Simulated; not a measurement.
# Bands, cutoff and cost in G0W0 for KNbO3 (Amm2), part 2 of 2

Aim: see how the G0W0 gap of KNbO3 (Amm2) on LDA moves with empty bands and screening cutoff, and what each rung costs.

G0W0 on LDA, plane waves, PAW. Known limits of the many-body steps: not at the basis limit; no spin-orbit coupling; coarse k mesh.

So far. Step 4 (512 empty bands, screening to 230 eV): Against the run with 4×4×4 mesh, 238 empty bands, screening to 138 eV, the gap moves by +0.08 eV.

### Step 5. Changing the frequency model: 4×4×4 mesh, 512 empty bands, screening to 230 eV, plasmon pole

A plasmon pole stands in for the full frequency dependence of the screening; this run shows what that costs in accuracy.

Contents of input.yaml:

```yaml
crystal:
  lattice:
    - [3.971, 0.0, 0.0]
    - [0.0, 2.8485, 2.86]
    - [0.0, -2.8485, 2.86]
  atoms:
    - { symbol: K, position: [0.5, 0.5108966828, 0.5108966828] }
    - { symbol: Nb, position: [0.0, -0.0002492975, -0.0002492975] }
    - { symbol: O, position: [0.5, 0.0333973581, 0.0333973581] }
    - { symbol: O, position: [0.0, 0.5347895256, 0.0291657309] }
    - { symbol: O, position: [0.0, 0.0291657309, 0.5347895256] }
kpoints:
  mp_grid: { grid: [4, 4, 4] }
hamiltonian:
  xc: lda
scf:
  occupations: { method: fixed }
gw:
  n_empty_bands: 512
  ecut_chi: 230.0
  qp_bands: [v2, c2]
  qp_kpoints: band_edges
  screening: { model: godby_needs }
```

Run with:

```bash
$ dft run input.yaml --threads 3 --pin off --max-ram 92160MiB --backend cuda --events-out ev --progress --plain --runs-dir out --devices 1 --max-vram 13GiB  # rebuilt from the run's record
```

Numbers of over 12 decimals in the logs are rounded to 6 here.

What it wrote:

```text
GPUs: using 1 of 1 available (devices: 1).
[...]
GPU FFT provider: cuFFT
GPU libraries: cuBLAS 13.8.2, cuFFT 12.4.0, cuSOLVER 12.3.4
Crystal: 5 atoms, lattice volume = 64.701 Å³
Basis set: ecut = 420 eV, 1277 PW (Γ)
Bands: 25, of which v1, the nominal top of the filled ones, is band 20 counted from 1 (19 counted from 0)
Symmetry: 4 space group operations
[...]
k-points: 21 of 64 (time reversal used)
[...]
1    22     11.1570   -14.2663    -4.8093   -20.2184  0.7921    12.3058    12.2997  root
[...]
20    19      7.8445   -25.9067     4.4742   -21.0438  0.7571     7.4548     7.4558  root
    20    20      7.8692   -25.9186     4.4714   -21.0599  0.7570     7.4809     7.4819  root
    20    21     13.1390   -14.6197    -5.9656   -21.9099  0.7770    14.4747    14.4636  root
    20    22     13.2374   -14.8420    -5.9615   -22.1625  0.7756    14.6047    14.5964  root
[key lines of the parts left out:]
SCF converged after 8 iterations
Free energy (F): -7610.251490 eV
Fermi energy:    7.869171 eV
```

Run time: 36 s. Hardware: 1 × NVIDIA H100 80GB HBM3 (shared by 6 runs) with 3 threads of AMD EPYC 7R13 (Zen 3), shared host; peak memory 2.9 GiB; 73 s of CPU time.

This step gave:

| Quantity | Value |
| --- | --- |
| bands summed | 532 |
| plasmon-pole fit frequency | 29.20 eV |
| RPA ε∞ on this mesh (eigenvalues) | 4.982, 5.313, 5.566 |
| plane waves in the screening matrix | 489 |
| G0W0 gap on the mesh | 3.421 eV |
| k of the valence top | -0.5, -0.5, -0.5 |
| k of the conduction bottom | 0, 0, 0 |
| starting gap on the mesh | 1.965 eV |
| least direct G0W0 gap on the computed points | 4.319 eV |

Against the run with 4×4×4 mesh, 512 empty bands, screening to 230 eV, the gap moves by −0.05 eV.

### Step 6. Changing the files and raising the bands: 4×4×4 mesh, 759 empty bands, screening to 299 eV, hard PAW files

Other atomic data (hard PAW) test the pseudisation: the cutoff goes from 420 to 930 eV, with the same valence electrons. Bands and screening cutoff change too, so the step is no clean test of the files.

input.yaml, as its differences from that of step 5:

```diff
@@ -15,2 +15,3 @@
   xc: lda
+  pseudopotentials: { kind: paw, source: dft }
 scf:
@@ -18,6 +19,6 @@
 gw:
-  n_empty_bands: 512
-  ecut_chi: 230.0
+  n_empty_bands: 759
+  ecut_chi: 299.0
   qp_bands: [v2, c2]
   qp_kpoints: band_edges
-  screening: { model: godby_needs }
+  screening: { model: contour_deformation }
```

What it wrote:

```text
GPUs: using 1 of 1 available (devices: 1).
[...]
GPU FFT provider: cuFFT
GPU libraries: cuBLAS 13.8.2, cuFFT 12.4.0, cuSOLVER 12.3.4
Crystal: 5 atoms, lattice volume = 64.701 Å³
Basis set: ecut = 930 eV, 4147 PW (Γ)
Bands: 25, of which v1, the nominal top of the filled ones, is band 20 counted from 1 (19 counted from 0)
Symmetry: 4 space group operations
[...]
k-points: 21 of 64 (time reversal used)
[...]
1    22     11.1705   -14.2591    -5.1136   -20.2096  0.7537    12.0194    12.0073  root
[...]
20    19      7.8606   -25.9079     4.1588   -21.0448  0.7139     7.1464     7.1564  root
    20    20      7.8852   -25.9202     4.1538   -21.0617  0.7139     7.1706     7.1806  root
    20    21     13.1592   -14.6071    -6.4230   -21.8963  0.7098    14.0498    14.0253  root
    20    22     13.2584   -14.8298    -6.4234   -22.1494  0.7104    14.1807    14.1546  root
[key lines of the parts left out:]
SCF converged after 10 iterations
Free energy (F): -7617.849418 eV
Fermi energy:    7.885170 eV
```

Wall time 60 s (1 × NVIDIA H100 80GB HBM3 (shared by 6 runs) with 3 threads); peak memory 4.3 GiB; 1.8 min of CPU time.

This step gave:

| Item | Value |
| --- | --- |
| bands summed | 779 |
| RPA ε∞ on this mesh (eigenvalues) | 4.983, 5.314, 5.567 |
| plane waves in the screening matrix | 743 |
| G0W0 gap on the mesh | 3.515 eV |
| k of the valence top | -0.5, -0.5, -0.5 |
| k of the conduction bottom | 0, 0, 0 |
| starting gap on the mesh | 1.959 eV |
| least direct G0W0 gap on the computed points | 4.394 eV |

Against the run with 4×4×4 mesh, 512 empty bands, screening to 230 eV, the gap moves by +0.04 eV.

### Step 7. The runs together

Times are wall times on 1 × NVIDIA H100 80GB HBM3 (shared by 6 runs) with 3 threads of AMD EPYC 7R13 (Zen 3), shared host, good to a factor of about two.

| mesh | files | frequency | bands summed | cutoff (eV) | start (eV) | G0W0 (eV) | time | host memory (GiB) |
| --- | --- | --- | --- | --- | --- | --- | --- | --- |
| 4×4×4 | default PAW | contour deformation | 104 | 69 | 1.965 | 3.402 | 8.8 s | 1.1 |
| 4×4×4 | default PAW | contour deformation | 258 | 138 | 1.965 | 3.396 | 12 s | 1.4 |
| 4×4×4 | default PAW | contour deformation | 532 | 230 | 1.965 | 3.472 | 39 s | 2.2 |
| 4×4×4 | default PAW | plasmon pole | 532 | 230 | 1.965 | 3.421 | 36 s | 2.9 |
| 4×4×4 | hard PAW | contour deformation | 779 | 299 | 1.959 | 3.515 | 60 s | 4.3 |

How the two edges are built up, in eV (the quasiparticle level is the starting level plus Σx plus Σc less Vxc):

| run | edge | start | Σx | Σc | Vxc | Z | QP |
| --- | --- | --- | --- | --- | --- | --- | --- |
| 104 bands | valence top | 7.87 | -25.92 | 4.87 | -21.06 | 0.73 | 7.88 |
| 104 bands | conduction bottom | 9.83 | -12.88 | -4.35 | -18.67 | 0.78 | 11.28 |
| 258 bands | valence top | 7.87 | -25.92 | 4.55 | -21.06 | 0.72 | 7.56 |
| 258 bands | conduction bottom | 9.83 | -12.88 | -4.68 | -18.67 | 0.78 | 10.95 |
| 532 bands | valence top | 7.87 | -25.92 | 4.32 | -21.06 | 0.72 | 7.33 |
| 532 bands | conduction bottom | 9.83 | -12.88 | -4.82 | -18.67 | 0.78 | 10.81 |

### Step 8. Results

```yaml
104_bands_69_ev: 3.402 eV
258_bands_138_ev: 3.396 eV
532_bands_230_ev: 3.472 eV
mesh_and_start: 4×4×4, LDA
```

From 104 to 532 bands the gap moves by +0.07 eV while the time grows 4.4-fold. Σc changes by −0.54 eV at the valence top and −0.47 eV at the conduction bottom, so the levels themselves move more than the gap between them. The gap turns back along the series, so no limit is drawn from it. The plasmon-pole model gives −0.05 eV against contour deformation, 3 % of the correction, and saved no time in this program. With hard PAW files and 779 bands the gap is 3.52 eV. The 4×4×4 mesh is coarse for this cell (its supercell is 16 Å along the shortest edge). The RPA ε∞ on it, from the LDA start, is 4.98, 5.31 and 5.57; such meshes misread the long-range screening, most where the gap is narrow. The many-body steps are scalar-relativistic: spin-orbit coupling is not in them.

[Paths, hosts, dates, memory and timing lines, banners, echoed tables and standing remarks are left out of the program output.]

[Logs are printed without paths, hosts, clocks, repeated set-up lines and the standing remarks that a program may print on its own settings, such as how far it seeks lower states.]

[Runs of the session that timed out or met a known fault of the program may be left out.]

[Cells called generated may have been cut or substituted from an entry of the Crystallography Open Database or the Materials Project.]

[Hosts, paths, dates, database ids (printed as entryN), source tags and the programs' standing remarks are cut or masked in the printed files.]
